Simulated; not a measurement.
# hypothetical NaMn2Se2: which magnetic order is lowest, part 2 of 2

Does hypothetical NaMn2Se2 prefer parallel or opposed moments?

Plane-wave spin-polarised DFT; first run at PBE with U = 3.2 eV on Mn d; each input names its own settings.

So far, largest site moment (μB): step 4 (order 1, typed as ferro ++) 4.12; step 5 (run 2 (antiferro q=(0,0,1/2) +−+−)) 4.03; step 6 (order 3, typed as antiferro +−) 4.19.

In doubt: couplings from runs with rigid moments are approximate, which bears on exchange couplings and what follows from them.

## (7) Run 4 (antiferro q=(0,1/2,0) +−+−)

To compare like with like, the orbital state of the lowest run so far is carried over.

This order needs a doubled cell of 10 atoms.

The input, input.yaml:

```yaml
crystal:
  lattice:
    - [-2.10727925, 2.10727925, 6.82081132]
    - [4.2145585, -4.2145585, 13.64162264]
    - [2.10727925, 2.10727925, -6.82081132]
  atoms:
    - { symbol: Na, position: [0.0, 0.0, 0.0] }
    - { symbol: Na, position: [0.0, 0.5, 0.0] }
    - { symbol: Mn, position: [0.75, 0.125, 0.5], spin: 4.5 }
    - { symbol: Mn, position: [0.75, 0.625, 0.5], spin: -4.5 }
    - { symbol: Mn, position: [0.25, 0.375, 0.5], spin: 4.5 }
    - { symbol: Mn, position: [0.25, 0.875, 0.5], spin: -4.5 }
    - { symbol: Se, position: [0.36599317, 0.182996585, 0.0] }
    - { symbol: Se, position: [0.36599317, 0.682996585, 0.0] }
    - { symbol: Se, position: [0.63400683, 0.317003415, 0.0] }
    - { symbol: Se, position: [0.63400683, 0.817003415, 0.0] }
magnetization:
  spin_polarized: true
kpoints:
  mp_grid: { grid: [8, 4, 8] }
hamiltonian:
  xc: pbe
  hubbard:
    occupation_matrices:
      a1_more:
        matrix:
          - [0.9915, 0.0, 0.0, 0.0, 0.0023]
          - [0.0, 0.9839, 0.0017, 0.0, 0.0]
          - [0.0, 0.0017, 0.9839, 0.0, 0.0]
          - [0.0, 0.0, 0.0, 0.9874, 0.0]
          - [0.0023, 0.0, 0.0, 0.0, 0.9804]
      a1_less:
        matrix:
          - [0.1142, 0.0, 0.0, 0.0, 0.1452]
          - [0.0, 0.0702, 0.0029, 0.0, 0.0]
          - [0.0, 0.0029, 0.0702, 0.0, 0.0]
          - [0.0, 0.0, 0.0, 0.0578, 0.0]
          - [0.1452, 0.0, 0.0, 0.0, 0.3465]
      a2_more:
        matrix:
          - [0.9915, 0.0, 0.0, 0.0, 0.0023]
          - [0.0, 0.9839, 0.0017, 0.0, 0.0]
          - [0.0, 0.0017, 0.9839, 0.0, 0.0]
          - [0.0, 0.0, 0.0, 0.9874, 0.0]
          - [0.0023, 0.0, 0.0, 0.0, 0.9804]
      a2_less:
        matrix:
          - [0.1142, 0.0, 0.0, 0.0, 0.1452]
          - [0.0, 0.0702, 0.0029, 0.0, 0.0]
          - [0.0, 0.0029, 0.0702, 0.0, 0.0]
          - [0.0, 0.0, 0.0, 0.0578, 0.0]
          - [0.1452, 0.0, 0.0, 0.0, 0.3465]
    sites:
      - { site: 2, l: d, u_eff: 3.2, starting_ns: [{ spin: up, occupation_matrix: a1_more }, { spin: down, occupation_matrix: a1_less }] }
      - { site: 3, l: d, u_eff: 3.2, starting_ns: [{ spin: up, occupation_matrix: a1_less }, { spin: down, occupation_matrix: a1_more }] }
      - { site: 4, l: d, u_eff: 3.2, starting_ns: [{ spin: up, occupation_matrix: a2_more }, { spin: down, occupation_matrix: a2_less }] }
      - { site: 5, l: d, u_eff: 3.2, starting_ns: [{ spin: up, occupation_matrix: a2_less }, { spin: down, occupation_matrix: a2_more }] }
scf:
  occupations: { method: fermi_dirac, width: 0.1 }
  lower_state_search: "off"
checkpoint:
  write: ground.run
  compress: false
  write_wavefunctions: false
  write_every: 100000
```

Started as:

```sh
dft run input.yaml --threads 2 --pin off --max-ram 5120MiB --backend cpu --events-out ev --progress --plain --runs-dir out
```

It took 2.1 min on 2 threads of Arm Neoverse V2, shared host; peak memory 3.9 GiB.

The run ends antiferromagnetic, with moments up to 4.04 μB, 24.9 meV an atom below the first run in free energy.

## (8) Start 5: ferro ++

The same order again, its shells started from the orbital state of the lowest run.

The input, input.yaml:

```yaml
crystal:
  lattice:
    - [-2.10727925, 2.10727925, 6.82081132]
    - [2.10727925, -2.10727925, 6.82081132]
    - [2.10727925, 2.10727925, -6.82081132]
  atoms:
    - { symbol: Na, position: [0.0, 0.0, 0.0] }
    - { symbol: Mn, position: [0.75, 0.25, 0.5], spin: 4.5 }
    - { symbol: Mn, position: [0.25, 0.75, 0.5], spin: 4.5 }
    - { symbol: Se, position: [0.36599317, 0.36599317, 0.0] }
    - { symbol: Se, position: [0.63400683, 0.63400683, 0.0] }
magnetization:
  spin_polarized: true
kpoints:
  mp_grid: { grid: [8, 8, 8] }
hamiltonian:
  xc: pbe
  hubbard:
    occupation_matrices:
      a1_more:
        matrix:
          - [0.9915, 0.0, 0.0, 0.0, 0.0023]
          - [0.0, 0.9839, 0.0017, 0.0, 0.0]
          - [0.0, 0.0017, 0.9839, 0.0, 0.0]
          - [0.0, 0.0, 0.0, 0.9874, 0.0]
          - [0.0023, 0.0, 0.0, 0.0, 0.9804]
      a1_less:
        matrix:
          - [0.1142, 0.0, 0.0, 0.0, 0.1452]
          - [0.0, 0.0702, 0.0029, 0.0, 0.0]
          - [0.0, 0.0029, 0.0702, 0.0, 0.0]
          - [0.0, 0.0, 0.0, 0.0578, 0.0]
          - [0.1452, 0.0, 0.0, 0.0, 0.3465]
      a2_more:
        matrix:
          - [0.9915, 0.0, 0.0, 0.0, 0.0023]
          - [0.0, 0.9839, 0.0017, 0.0, 0.0]
          - [0.0, 0.0017, 0.9839, 0.0, 0.0]
          - [0.0, 0.0, 0.0, 0.9874, 0.0]
          - [0.0023, 0.0, 0.0, 0.0, 0.9804]
      a2_less:
        matrix:
          - [0.1142, 0.0, 0.0, 0.0, 0.1452]
          - [0.0, 0.0702, 0.0029, 0.0, 0.0]
          - [0.0, 0.0029, 0.0702, 0.0, 0.0]
          - [0.0, 0.0, 0.0, 0.0578, 0.0]
          - [0.1452, 0.0, 0.0, 0.0, 0.3465]
    sites:
      - { site: 1, l: d, u_eff: 3.2, starting_ns: [{ spin: up, occupation_matrix: a1_more }, { spin: down, occupation_matrix: a1_less }] }
      - { site: 2, l: d, u_eff: 3.2, starting_ns: [{ spin: up, occupation_matrix: a2_more }, { spin: down, occupation_matrix: a2_less }] }
scf:
  occupations: { method: fermi_dirac, width: 0.1 }
  lower_state_search: "off"
checkpoint:
  write: ground.run
  compress: false
  write_wavefunctions: false
  write_every: 100000
```

The job ended after 39 s (2 threads; peak memory 1.1 GiB).

The run ends ferromagnetic, with moments up to 4.12 μB.

It ends on the same state as the earlier run of this order.

## (9) The states side by side

Lowest of the starts tried; no proof of the ground state. Ranking, by row:

| typed order | final state | order kept | energy over the lowest (meV an atom) | energy (meV a magnetic atom) | largest moment (μB) | net moment (μB a cell) | atoms |
| --- | --- | --- | --- | --- | --- | --- | --- |
| antiferro q=(0,0,1/2) +-+- | antiferromagnetic | yes | 0 | 0 | 4.025 | 0 | 10 |
| antiferro q=(0,1/2,0) +-+- | antiferromagnetic | yes | 3.466 | 8.666 | 4.041 | 0 | 10 |
| antiferro +- | antiferromagnetic | yes | 27.23 | 68.08 | 4.185 | 0 | 5 |
| ferro ++ | ferromagnetic | yes | 28.39 | 70.98 | 4.12 | 9.067 | 5 |

## (10) Do the couplings give these energies?

Couplings from a run on the lowest state (rigid moments), for some of the shells:

| pair | distance (Å) | mean J (meV) | range within the shell (meV) |
| --- | --- | --- | --- |
| Mn–Mn | 2.98 | -2.21 | 31 |
| Mn–Mn | 4.21 | -4.96 | 0 |
| Mn–Mn | 5.96 | -1.71 | 3.2 |
| Mn–Mn | 6.66 | -0.0776 | 0.59 |
| Mn–Mn | 6.82 | -0.315 | 0 |
| Mn–Mn | 7.44 | -0.0443 | 0.012 |
| Mn–Mn | 8.02 | 0.0157 | 0.023 |
| Mn–Mn | 8.43 | 0.197 | 0 |

With E = −Σ J e·e over ordered pairs, summed pair by pair out to 10.84 Å, the orders cost (meV a magnetic atom):

| typed order | self-consistent | from the couplings |
| --- | --- | --- |
| antiferro q=(0,0,1/2) +-+- | 0.0 | 0.0 |
| antiferro q=(0,1/2,0) +-+- | 8.7 | 68.3 |
| antiferro +- | 68.1 | 91.8 |
| ferro ++ | 71.0 | 112.7 |

## (11) Summary of results

```yaml
lowest_state_found: antiferromagnetic (typed antiferro q=(0,0,1/2) +−+−)
largest_site_moment_in_that_state: 4.03 μB
net_moment_a_cell_in_that_state: 0 μB
next_state: antiferromagnetic, 8.67 meV a magnetic atom higher
```

Of the runs that finished, the antiferromagnetic state from the start «antiferro q=(0,0,1/2) +−+−» lies lowest, with moments up to 4.03 μB, 8.7 meV a magnetic atom below the next, another antiferromagnetic state. The moments on Mn change by no more than 4 % between the orders, so they keep their size. A coupling run on the lowest state with moments reads a negative rotation (-4.4 meV a cell at q = (-0.50, -0.50, 0.00) of its cell, a point of a coarse mesh), so another order, collinear or not, may lie lower; for orders in the ranking the self-consistent energies outweigh this reading. The couplings rank the orders as the self-consistent runs do; the largest miss is 59.7 meV, on an order at 8.67 meV. These are free energies at a smearing of 0.1 eV. Over both relaxations the volume changed by +58.0 %. The shortest Mn–Mn distance went from 2.40 to 2.98 Å.

To bear in mind: Only free energies at a smearing of 0.1 eV are compared; with states at the Fermi level the differences shift at zero width. Only the starts of this study were tried, which is no proof of the ground state: further patterns and wavevectors are not in the ranking. The program's own search for lower states was off in the run that this rests on. This state has no gap, for one spin at least. Whether the real crystal is a metal was not checked: correlation or a distortion that this level or cell lacks can open a gap in such compounds, and a U can create order in a metal. The compound is invented; its stability against other structures was not tested.

[Logs and program files are shortened in this print: banners, set-up blocks, solver, clock and traceback lines can be left out without a mark of their own.]

[Logs are printed without paths, hosts, clocks, repeated set-up lines and the standing remarks that a program may print on its own settings, such as how far it seeks lower states.]

[Hosts, paths, dates, database ids (printed as entryN), source tags and the programs' standing remarks are cut or masked in the printed files.]

[Where a cell is said to come from a database of computed structures, the database is the Materials Project.]
